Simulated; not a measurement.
# Charge state +1 of V_S (site 1) in SrAl2S4 (Cccm)

Aim: the structure, spin and electronic states of V_S (site 1) in SrAl2S4 (Cccm) with charge +1. The model is a cell of 56 host atoms with 1 S taken out.

Method: plane-wave PAW DFT, PBEsol and LDA; relaxation and single points of a defect supercell at fixed charge in a uniform background.

## 1. Starting point

The cell holds 55 atoms: 8 Sr, 16 Al and 31 S. Cell: a = 14.695 Å, b = 11.978 Å, c = 11.937 Å, α = 75.8°, β = 52.2°, γ = 52.0°. It derives from SrAl2S4 (space group Cccm). Nearest the centre at fractional (0.324, 0.676, 0.591): Al13 at 2.25 Å, Al10 at 2.29 Å, Sr6 at 3.07 Å, Sr2 at 3.07 Å, S29 at 3.27 Å, S28 at 3.42 Å, S30 at 3.63 Å, Al12 at 3.71 Å. The cell carries charge +1.

Screening for the image-charge correction: ε∞ = (5.15, 4.65, 4.64), ε0 = (9.32, 8.46, 7.92), from a response run on this crystal (DFPT, PBEsol) at that run's own cell.

The cell's shortest repeat is 11.8 Å.

Spin is on, and the cell's moment is fixed at 1 μB.

## 2. Relaxation, PBEsol

Random displacements of about 0.05 Å break the site symmetry at the start, so that the relaxation can reach a distorted minimum if there is one. Forces are taken at one point at (¼, ¼, ¼). The cell holds 1 electron fewer than the neutral one, with a uniform background that keeps it neutral on the whole. The electron count is odd, so at least one spin is unpaired; this run locks the moment at 1 μB.

qp1_M1.relax/input.yaml

```yaml
crystal:
  lattice:
    - [0.0, 10.36681709, 10.41477452]
    - [5.91708563, 0.0, 10.41477452]
    - [5.91708563, 10.36681709, 0.0]
  atoms:
    - { symbol: Sr, position: [0.375, 0.875, 0.125] }
    - { symbol: Sr, position: [0.375, 0.875, 0.625] }
    - { symbol: Sr, position: [0.875, 0.375, 0.125] }
    - { symbol: Sr, position: [0.875, 0.375, 0.625] }
    - { symbol: Sr, position: [0.125, 0.625, 0.375] }
    - { symbol: Sr, position: [0.125, 0.625, 0.875] }
    - { symbol: Sr, position: [0.625, 0.125, 0.375] }
    - { symbol: Sr, position: [0.625, 0.125, 0.875] }
    - { symbol: Al, position: [0.11860939, 0.88139061, 0.11981368] }
    - { symbol: Al, position: [0.11860939, 0.88139061, 0.61981368] }
    - { symbol: Al, position: [0.61860939, 0.38139061, 0.11981368] }
    - { symbol: Al, position: [0.61860939, 0.38139061, 0.61981368] }
    - { symbol: Al, position: [0.38139061, 0.61860939, 0.38018632] }
    - { symbol: Al, position: [0.38139061, 0.61860939, 0.88018632] }
    - { symbol: Al, position: [0.88139061, 0.11860939, 0.38018632] }
    - { symbol: Al, position: [0.88139061, 0.11860939, 0.88018632] }
    - { symbol: Al, position: [0.36981368, 0.13018632, 0.36860939] }
    - { symbol: Al, position: [0.36981368, 0.13018632, 0.86860939] }
    - { symbol: Al, position: [0.86981368, 0.63018632, 0.36860939] }
    - { symbol: Al, position: [0.86981368, 0.63018632, 0.86860939] }
    - { symbol: Al, position: [0.13018632, 0.36981368, 0.13139061] }
    - { symbol: Al, position: [0.13018632, 0.36981368, 0.63139061] }
    - { symbol: Al, position: [0.63018632, 0.86981368, 0.13139061] }
    - { symbol: Al, position: [0.63018632, 0.86981368, 0.63139061] }
    - { symbol: S, position: [0.32363615, 0.67636385, 0.09106717] }
    - { symbol: S, position: [0.32363615, 0.67636385, 0.59106717] }
    - { symbol: S, position: [0.82363615, 0.17636385, 0.09106717] }
    - { symbol: S, position: [0.82363615, 0.17636385, 0.59106717] }
    - { symbol: S, position: [0.17636385, 0.82363615, 0.40893283] }
    - { symbol: S, position: [0.17636385, 0.82363615, 0.90893283] }
    - { symbol: S, position: [0.67636385, 0.32363615, 0.40893283] }
    - { symbol: S, position: [0.67636385, 0.32363615, 0.90893283] }
    - { symbol: S, position: [0.34106717, 0.15893283, 0.07363615] }
    - { symbol: S, position: [0.34106717, 0.15893283, 0.57363615] }
    - { symbol: S, position: [0.84106717, 0.65893283, 0.07363615] }
    - { symbol: S, position: [0.84106717, 0.65893283, 0.57363615] }
    - { symbol: S, position: [0.15893283, 0.34106717, 0.42636385] }
    - { symbol: S, position: [0.15893283, 0.34106717, 0.92636385] }
    - { symbol: S, position: [0.65893283, 0.84106717, 0.42636385] }
    - { symbol: S, position: [0.65893283, 0.84106717, 0.92636385] }
    - { symbol: S, position: [0.41743096, 0.91743096, 0.33256904] }
    - { symbol: S, position: [0.41743096, 0.91743096, 0.83256904] }
    - { symbol: S, position: [0.91743096, 0.41743096, 0.33256904] }
    - { symbol: S, position: [0.91743096, 0.41743096, 0.83256904] }
    - { symbol: S, position: [0.08256904, 0.08256904, 0.16743096] }
    - { symbol: S, position: [0.08256904, 0.08256904, 0.66743096] }
    - { symbol: S, position: [0.58256904, 0.58256904, 0.16743096] }
    - { symbol: S, position: [0.58256904, 0.58256904, 0.66743096] }
    - { symbol: S, position: [0.08256904, 0.58256904, 0.16743096] }
    - { symbol: S, position: [0.08256904, 0.58256904, 0.66743096] }
    - { symbol: S, position: [0.58256904, 0.08256904, 0.16743096] }
    - { symbol: S, position: [0.58256904, 0.08256904, 0.66743096] }
    - { symbol: S, position: [0.41743096, 0.41743096, 0.33256904] }
    - { symbol: S, position: [0.41743096, 0.41743096, 0.83256904] }
    - { symbol: S, position: [0.91743096, 0.91743096, 0.33256904] }
    - { symbol: S, position: [0.91743096, 0.91743096, 0.83256904] }
  supercell: [1, 1, 1]
  defects: [{ vacancy: 25 }]
total_charge: 1
basis:
  ecutwfc: 420
  xc_grid: 2
hamiltonian:
  xc: pbesol
kpoints:
  mp_grid: { grid: [1, 1, 1], shift: [0.25, 0.25, 0.25] }
magnetization:
  spin_polarized: true
  initial_magnetization: 1
  spin_locking: { lock_magnetization: hard }
scf:
  occupations: { method: fixed }
  max_iter: 100
output:
  forces: true
  charged_corrections: { epsilon: [5.15, 4.65, 4.64], static_epsilon: [9.32, 8.46, 7.92] }
relax:
  f_tol: 0.02
  max_steps: 80
  random_displacement: { amplitude: 0.05, seed: 2542 }
checkpoint:
  write: "../qp1_M1.relax.run"
  compress: false
  write_wavefunctions: true
  write_every: 100000
```

Command:

```sh
> dft run input.yaml --threads 4 --pin off --max-ram 7536MiB --backend cpu --events-out ev --progress --plain --runs-dir out
```

Numbers of over 12 decimals in the logs are rounded to 6 here.

The program printed:

```text
[... repeated set-up lines and file paths are left out, and long positions are rounded to six places ...]
Engine: dft, aarch64-unknown-linux-gnu
Pseudopotentials: kind: paw
Pseudopotential: Sr, paw, valence charge 10, recommended cutoff 420 eV (normal), Sr.paw
Pseudopotential: Al, paw, valence charge 3, recommended cutoff 420 eV (normal), Al.paw
Pseudopotential: S, paw, valence charge 6, recommended cutoff 420 eV (normal), S.paw
Functional definition: PBEsol
  exchange = pbesol_x
  correlation = pbesol_c
Crystal: 55 atoms, lattice volume = 1277.713 Å³
Basis set: ecut = 420 eV, 24919 PW (Γ), exchange–correlation on 200×162×160 points (8 copies of the dense FFT grid, shifted against one another)
Bands: 212, of which v1, the nominal top of the filled ones, is band 157 counted from 1 (156 counted from 0)
Symmetry: 1 space group operations
k-points: 1
Non-local potential: Sr, projectors of the file, l = 0: 3, l = 1: 2, l = 2: 2
Non-local potential: Al, projectors of the file, l = 0: 2, l = 1: 2, l = 2: 1
Non-local potential: S, projectors of the file, l = 0: 2, l = 1: 2, l = 2: 2
PAW form: soft (Blöchl's): semilocal exchange-correlation on the pseudo side does not see the compensation charge
PAW frozen core: Sr, regenerated for the run's functional, and the local potential with it (the file was generated under x = pbe(κ = 0.804, μ = 0.219515), c = pbe(β = 0.066725))
PAW frozen core: Al, regenerated for the run's functional, and the local potential with it (the file was generated under x = pbe(κ = 0.804, μ = 0.219515), c = pbe(β = 0.066725))
PAW frozen core: S, regenerated for the run's functional, and the local potential with it (the file was generated under x = pbe(κ = 0.804, μ = 0.219515), c = pbe(β = 0.066725))
PAW one-centre angular grid: Sr, 110 points (default); XC on 64 Gauss nodes
PAW one-centre angular grid: Al, 110 points (default); XC on 64 Gauss nodes
PAW one-centre angular grid: S, 110 points (default); XC on 64 Gauss nodes
Initial density: superposition of atomic densities (chi_scale 0.1, normalization cell, long waves kept (reshape's long-wave potential 0.09 eV rms))
Starting moments: Σ|m| = 1 μB on 55 of 55 sites
Initial wavefunctions: pseudopotential atomic-orbital guess
Functional: x = pbesol(κ = 0.804, μ = 0.123457), c = pbesol(β = 0.046)
SCF iter   1: F=—  HF=-63857.892363 eV  |F-HF|=—  |Δ(HF+E_count)|=         —  Δρ=1.92e-2 (↑1.86e-2 ↓1.92e-2)  dr2=3.11e1  dr2_m=4.04e-2  M=1.000 μB ∫|m|=1.013 μB  β_m=0.30  ethr=3.10e-3  ⟨swp⟩=9.0  Hψ=1506  notcnv=0  defer=105
preconditioner: auto → Resta (q_TF=auto, 2.158 Å⁻¹)  ε∞=3.9  [insulator: Δε(μ)=1.635 eV  Ē_g=9.591 eV  n_scr=192 (ndim 8)  ℏωp=16.4 eV  f_vac=0.000  ε∞_Penn≈3.9]
spin=Collinear: Resta preconditioning applied to the charge; magnetization (m = ρ↑ − ρ↓) channel mixes plain (no charge-response kernel on spin).
SCF iter   2: F=—  HF=-63851.939786 eV  |F-HF|=—  |Δ(HF+E_count)|=    5.95e0  Δρ=1.36e-2 (↑1.32e-2 ↓1.36e-2)  dr2=1.60e1  dr2_m=2.34e-2  M=1.000 μB ∫|m|=1.014 μB  β_m=0.65  ethr=3.10e-3  ⟨swp⟩=4.5  Hψ=759  notcnv=0  defer=106
SCF iter   3: F=—  HF=-63845.932577 eV  |F-HF|=—  |Δ(HF+E_count)|=    6.01e0  Δρ=2.27e-3 (↑2.27e-3 ↓2.27e-3)  dr2=3.04e-1  dr2_m=6.11e-4  M=1.000 μB ∫|m|=1.036 μB  β_m=0.82  ethr=3.10e-3  ⟨swp⟩=4.5  Hψ=674  notcnv=0  defer=103
SCF iter   4: F=—  HF=-63845.986475 eV  |F-HF|=—  |Δ(HF+E_count)|=   5.39e-2  Δρ=5.70e-4 (↑5.70e-4 ↓5.49e-4)  dr2=2.82e-2  dr2_m=3.60e-5  M=1.000 μB ∫|m|=1.043 μB  β_m=0.86  ethr=9.71e-5  ⟨swp⟩=4.0  Hψ=774  notcnv=0  defer=107
SCF iter   5: F=—  HF=-63846.000934 eV  |F-HF|=—  |Δ(HF+E_count)|=   1.45e-2  Δρ=1.82e-4 (↑1.82e-4 ↓1.80e-4)  dr2=4.36e-3  dr2_m=3.02e-6  M=1.000 μB ∫|m|=1.040 μB  β_m=0.93  ethr=9.01e-6  ⟨swp⟩=3.5  Hψ=532  notcnv=0  defer=107
SCF iter   6: F=—  HF=-63846.008962 eV  |F-HF|=—  |Δ(HF+E_count)|=   8.03e-3  Δρ=6.79e-5 (↑6.72e-5 ↓6.79e-5)  dr2=6.53e-4  dr2_m=4.10e-7  M=1.000 μB ∫|m|=1.040 μB  β_m=0.96  ethr=1.39e-6  ⟨swp⟩=2.5  Hψ=616  notcnv=0  defer=107
SCF iter   7: F=—  HF=-63846.010366 eV  |F-HF|=—  |Δ(HF+E_count)|=   1.40e-3  Δρ=2.23e-5 (↑2.23e-5 ↓2.22e-5)  dr2=5.42e-5  dr2_m=1.01e-7  M=1.000 μB ∫|m|=1.040 μB  β_m=0.98  ethr=2.09e-7  ⟨swp⟩=2.0  Hψ=625  notcnv=0  defer=107
SCF iter   8: F=—  HF=-63846.010491 eV  |F-HF|=—  |Δ(HF+E_count)|=   1.26e-4  Δρ=9.81e-6 (↑9.42e-6 ↓9.81e-6)  dr2=1.10e-5  dr2_m=8.73e-9  M=1.000 μB ∫|m|=1.040 μB  β_m=0.91  ethr=3.19e-9  ⟨swp⟩=5.0  Hψ=1472  notcnv=0
SCF iter   9: F=-63846.010497 eV  HF=-63846.010497 eV  |F-HF|=4.22e-7  |Δ(HF+E_count)|=   5.77e-6  Δρ=2.48e-6 (↑2.41e-6 ↓2.48e-6)  dr2=5.85e-7  dr2_m=2.10e-9  M=1.000 μB ∫|m|=1.040 μB  ethr=3.19e-9  ⟨swp⟩=4.0  Hψ=1092  notcnv=0
SCF 1 converged in 9 iterations: F = -63846.010497 eV  dr2 = 5.85e-7
  greatest PAW one-centre occupation: 0.986 electrons in one spin orbital (limit 2), on the Sr atom at site 5 (counted from 0), in its partial waves of l = 0
relax step   1: F+E_penalty+E_count = -63846.01049739 eV  Δ(F+E_penalty+E_count) = +0.000e0 eV  max|allowed force component| = 1.081e0 eV/Å  Δτ_max = 0.0000 Å  (9 SCF iters, dr2 threshold 1.00e-5 eV, accepted)
[... the SCF cycles and remarks between the steps are left out from here to the last step ...]
relax step   2: F+E_penalty+E_count = -63846.72379121 eV  Δ(F+E_penalty+E_count) = -7.133e-1 eV  max|allowed force component| = 3.952e-1 eV/Å  Δτ_max = 0.1960 Å  (6 SCF iters, dr2 threshold 7.31e-5 eV, accepted)
relax step   3: F+E_penalty+E_count = -63846.85538708 eV  Δ(F+E_penalty+E_count) = -1.316e-1 eV  max|allowed force component| = 1.512e-1 eV/Å  Δτ_max = 0.1371 Å  (6 SCF iters, dr2 threshold 9.76e-6 eV, accepted)
relax step   4: F+E_penalty+E_count = -63846.87298062 eV  Δ(F+E_penalty+E_count) = -1.759e-2 eV  max|allowed force component| = 5.424e-2 eV/Å  Δτ_max = 0.0640 Å  (6 SCF iters, dr2 threshold 3.06e-6 eV, accepted)
relax step   5: F+E_penalty+E_count = -63846.87560796 eV  Δ(F+E_penalty+E_count) = -2.627e-3 eV  max|allowed force component| = 4.959e-2 eV/Å  Δτ_max = 0.0783 Å  (7 SCF iters, accepted)
relax step   6: F+E_penalty+E_count = -63846.87885639 eV  Δ(F+E_penalty+E_count) = -3.248e-3 eV  max|allowed force component| = 3.984e-2 eV/Å  Δτ_max = 0.0403 Å  (7 SCF iters, accepted)
relax step   7: F+E_penalty+E_count = -63846.88431213 eV  Δ(F+E_penalty+E_count) = -5.456e-3 eV  max|allowed force component| = 9.382e-2 eV/Å  Δτ_max = 0.0970 Å  (7 SCF iters, dr2 threshold 1.02e-6 eV, accepted)
relax step   8: F+E_penalty+E_count = -63846.92037037 eV  Δ(F+E_penalty+E_count) = -3.606e-2 eV  max|allowed force component| = 2.839e-1 eV/Å  Δτ_max = 0.1981 Å  (7 SCF iters, dr2 threshold 5.68e-6 eV, accepted)
relax step   9: F+E_penalty+E_count = -63846.99821015 eV  Δ(F+E_penalty+E_count) = -7.784e-2 eV  max|allowed force component| = 3.629e-1 eV/Å  Δτ_max = 0.1916 Å  (5 SCF iters, dr2 threshold 8.06e-5 eV, accepted)
relax step  10: F+E_penalty+E_count = -63847.06839731 eV  Δ(F+E_penalty+E_count) = -7.019e-2 eV  max|allowed force component| = 2.116e-1 eV/Å  Δτ_max = 0.1937 Å  (5 SCF iters, dr2 threshold 1.00e-4 eV, accepted)
relax step  11: F+E_penalty+E_count = -63847.07509942 eV  Δ(F+E_penalty+E_count) = -6.702e-3 eV  max|allowed force component| = 2.005e-1 eV/Å  Δτ_max = 0.0790 Å  (6 SCF iters, dr2 threshold 1.52e-5 eV, accepted)
relax step  12: F+E_penalty+E_count = -63847.08569902 eV  Δ(F+E_penalty+E_count) = -1.060e-2 eV  max|allowed force component| = 3.669e-2 eV/Å  Δτ_max = 0.0412 Å  (5 SCF iters, dr2 threshold 1.37e-5 eV, accepted)
relax step  13: F+E_penalty+E_count = -63847.08642950 eV  Δ(F+E_penalty+E_count) = -7.305e-4 eV  max|allowed force component| = 3.192e-2 eV/Å  Δτ_max = 0.0112 Å  (6 SCF iters, accepted)
SCF iter   1: F=—  HF=-63847.085829 eV  |F-HF|=—  |Δ(HF+E_count)|=         —  Δρ=8.99e-5 (↑8.95e-5 ↓8.99e-5)  dr2=4.30e-4  dr2_m=1.93e-6  M=1.000 μB ∫|m|=1.036 μB  β_m=0.30  ethr=1.26e-6  ⟨swp⟩=5.0  Hψ=795  notcnv=0  defer=107
SCF iter   2: F=—  HF=-63847.085778 eV  |F-HF|=—  |Δ(HF+E_count)|=   5.08e-5  Δρ=6.53e-5 (↑6.49e-5 ↓6.53e-5)  dr2=2.12e-4  dr2_m=1.05e-6  M=1.000 μB ∫|m|=1.036 μB  β_m=0.65  ethr=1.37e-7  ⟨swp⟩=1.0  Hψ=440  notcnv=0  defer=107
SCF iter   3: F=—  HF=-63847.085724 eV  |F-HF|=—  |Δ(HF+E_count)|=   5.37e-5  Δρ=8.43e-6 (↑8.43e-6 ↓8.31e-6)  dr2=3.07e-6  dr2_m=2.55e-8  M=1.000 μB ∫|m|=1.036 μB  β_m=0.71  ethr=6.77e-8  ⟨swp⟩=2.0  Hψ=604  notcnv=0  defer=94
SCF iter   4: F=—  HF=-63847.086782 eV  |F-HF|=—  |Δ(HF+E_count)|=   1.06e-3  Δρ=2.33e-6 (↑2.33e-6 ↓2.27e-6)  dr2=2.88e-7  dr2_m=2.88e-9  M=1.000 μB ∫|m|=1.036 μB  β_m=0.79  ethr=9.82e-10  ⟨swp⟩=2.0  Hψ=631  notcnv=0  defer=94
SCF iter   5: F=-63847.086782 eV  HF=-63847.086782 eV  |F-HF|=1.17e-8  |Δ(HF+E_count)|=   9.34e-8  Δρ=5.90e-7 (↑5.90e-7 ↓5.80e-7)  dr2=2.44e-8  dr2_m=1.11e-10  M=1.000 μB ∫|m|=1.036 μB  ethr=3.19e-11  ⟨swp⟩=4.5  Hψ=1200  notcnv=0
SCF 14 converged in 5 iterations: F = -63847.086782 eV  dr2 = 2.44e-8
relax step  14: F+E_penalty+E_count = -63847.08678225 eV  Δ(F+E_penalty+E_count) = -3.528e-4 eV  max|allowed force component| = 9.398e-3 eV/Å  Δτ_max = 0.0045 Å  (5 SCF iters, accepted)
NSCF: frozen V_eff on 1 k-points
the band table was solved once a step of the walk had ended and its energy, with any forces and stress, was formed, with the checks that follow a solve (2339 applications of the Hamiltonian). They found nothing against the state; [...]
SCF converged after 5 iterations
Magnetization: 1.0000 μB (157.0000 up, 156.0000 down)
Absolute magnetization: 1.0387 μB (∫|ρ↑−ρ↓|, with the PAW one-centre terms)
Spin contamination: 0.0023 ħ² per cell (⟨S²⟩ above its minimum at these occupations)
Per-site moments (μB) at R_I (Å): [(0.000609536, 1.254500), (0.00444993, 1.235789), (0.000273327, 1.259912), [... 52 left out ...]
Free energy (F): -63847.086782 eV
Harris-Foulkes:  -63847.086782 eV  (|F-HF|=1.17e-8)
Internal energy: -63847.086782 eV  (E = F + TS)
E sigma→0 (E₀):  -63847.086782 eV
Fermi energy:    5.674987 (↑ 5.674987, ↓ 4.233834) eV
--- Per-component energies (eV) ---
  E_band       = -1026.079414
  E_kinetic    = 5659.807150
  E_local      = -10491.509226  (includes V_loc(G=0)·N_el)
  E_nonlocal   = 2671.924296
  E_hartree    = 3080.254400
  E_xc         = -4993.511363
  E_vxc        = -4480.280035  (∫ρ·V_xc dr)
  E_paw        = -46542.409593  (= ΣΔE_a)
  E_vpaw       = -546.530157  (= ΣTr[D̂ρ^β])
  E_aug_tail   = -0.000001  (compensation charges beyond the density's cutoff)
  E_ewald      = -13234.943877
  E_core_change = 3.301432  (= ΣΔE_core)
  E_smearing   = -0.000000  (= −TS)
  E_closure    = 0.000000  (closes the sum)
  E_deformation_potential = 12.107046  (in the stress; not in F)
  Σ components = -63847.086782   (vs F -63847.086782, Δ=0.00e0)
--- Forces (eV/Å), atoms counted from 1 ---
  atom   1  Sr    -0.00164139     0.00011446     0.00047059
  atom   2  Sr     0.00093109     0.00268906    -0.00053657
  [... 3 atoms left out ...]
  atom   6  Sr     0.00046907     0.00243501     0.00122563
  [... 3 atoms left out ...]
  atom  10  Al     0.00124035    -0.00005482    -0.00110296
  [... 1 atom left out ...]
  atom  12  Al     0.00164809     0.00188866     0.00020160
  atom  13  Al     0.00040664    -0.00371330    -0.00065576
  [... 14 atoms left out ...]
  atom  28  S     -0.00227398     0.00411270     0.00016846
  atom  29  S     -0.00465036     0.00172928    -0.00001312
  atom  30  S     -0.00604501    -0.00143464     0.00009583
  [... 14 atoms left out ...]
  atom  45  S     -0.00492104    -0.00188101     0.00216322
  [... 9 atoms left out ...]
  atom  55  S     -0.00528037    -0.00254565    -0.00109958
  max |Σ_I F_I| component: 1.78e-5 eV/Å
--- Charged-cell corrections in eV (Makov–Payne, q = +1.000 e, ε = [9.320, 8.460, 7.920]) ---
  F (periodic)     = -63847.086782  (uncorrected; the corrections below are reported, never added to it)
  E_corr1          = +0.223219  (monopole, q²α_M/2ε̄L, of the cell on which ε is isotropic)
  F Makov-Payne    = -63846.863563  (F + E_corr1; no measured alignment; for a localised charge, not one spread in a band: unchecked)
  no potential alignment in this run, which stands beside a crystal: run the host's input off dft write-host-input, and read the two finished runs by dft place-levels (neither reads a slab, a wire or a sheet, whose cell leaves a vacuum)
--- Band table (eV) ---
  k-point 0 ↑: bands = ["-29.4258", "-29.4245", "-29.1460", "-29.1449", [... 204 left out ...] "10.4520", "10.4967", "10.5346", "10.5598"]
  k-point 0 ↓: bands = ["-29.4225", "-29.4212", "-29.1458", "-29.1447", [... 204 left out ...] "10.4679", "10.5145", "10.5652", "10.5884"]
--- Relaxed structure (14 steps of the walk, 14 accepted, 0 SCFs on fresh bases) ---
  F+E_penalty+E_count = -63847.08678225 eV   max|allowed force component| = 9.398e-3 eV/Å
  atoms:
    - { symbol: Sr, position: [0.380693, 0.868993, 0.122033] }
    - { symbol: Sr, position: [0.373669, 0.881621, 0.625504] }
    [... 3 atoms left out ...]
    - { symbol: Sr, position: [0.118488, 0.626607, 0.880849] }
    [... 3 atoms left out ...]
    - { symbol: Al, position: [0.027997, 0.971820, 0.611231] }
    [... 1 atom left out ...]
    - { symbol: Al, position: [0.622715, 0.377153, 0.619912] }
    - { symbol: Al, position: [0.383438, 0.616995, 0.399400] }
    [... 14 atoms left out ...]
    - { symbol: S, position: [0.185399, 0.814813, 0.405718] }
    - { symbol: S, position: [0.184276, 0.816046, 0.897050] }
    - { symbol: S, position: [0.683937, 0.316270, 0.410278] }
    [... 14 atoms left out ...]
    - { symbol: S, position: [0.073438, 0.090109, 0.665802] }
    [... 9 atoms left out ...]
    - { symbol: S, position: [0.909482, 0.927101, 0.830157] }
```

It took 5.2 min on 4 threads of Arm Neoverse V1, shared host; peak memory 3 GiB; 21 min of CPU time.

Step by step:

```
step  energy less that of the first step (eV)  largest force component (eV/Å)
   1                                   0.0000                          1.0811
   2                                  -0.7133                          0.3952
   3                                  -0.8449                          0.1512
   4                                  -0.8625                          0.0542
   5                                  -0.8651                          0.0496
   6                                  -0.8684                          0.0398
   7                                  -0.8738                          0.0938
   8                                  -0.9099                          0.2839
   9                                  -0.9877                          0.3629
  10                                  -1.0579                          0.2116
  11                                  -1.0646                          0.2005
  12                                  -1.0752                          0.0367
  13                                  -1.0759                          0.0319
  14                                  -1.0763                          0.0094
```

The atoms that moved most (Å, from the sites as typed, ahead of the random displacement, the mean shift of all atoms taken out):

```
atom      dx      dy      dz  length
Al10   0.476  -1.030  -0.004   1.134
Al13   0.095   0.219   0.003   0.239
 S27  -0.157   0.085  -0.003   0.179
Al15  -0.134   0.001   0.001   0.134
 S29  -0.124  -0.043   0.001   0.131
 Sr8   0.101   0.027  -0.074   0.129
 Sr4   0.100   0.027   0.074   0.127
 S45   0.026  -0.113  -0.018   0.117
```

The largest force component ends at 0.0094 eV/Å, within the tolerance of 0.02 eV/Å. The energy fell by 1.08 eV, counted from the randomly displaced start.

The atoms nearest to the centre after the run:

```
atom  distance (Å)
Al13         2.019
 Sr6         3.136
 Sr2         3.138
 S29         3.152
 S28         3.366
Al10         3.412
 S30         3.702
Al12         3.757
 S52         3.812
 S45         3.816
```

[end of part 1 of 2]

[Logs are printed without paths, hosts, clocks, repeated set-up lines and the standing remarks that a program may print on its own settings, such as how far it seeks lower states.]

[Hosts, paths, dates, database ids (printed as entryN), source tags and the programs' standing remarks are cut or masked in the printed files.]

[A defect's name tells the site on which it was built; relaxed atoms can leave that site.]

[For some hosts the program warned that the k-mesh of the response run may be too coarse for force constants and the static dielectric constant; such warnings are not shown here.]
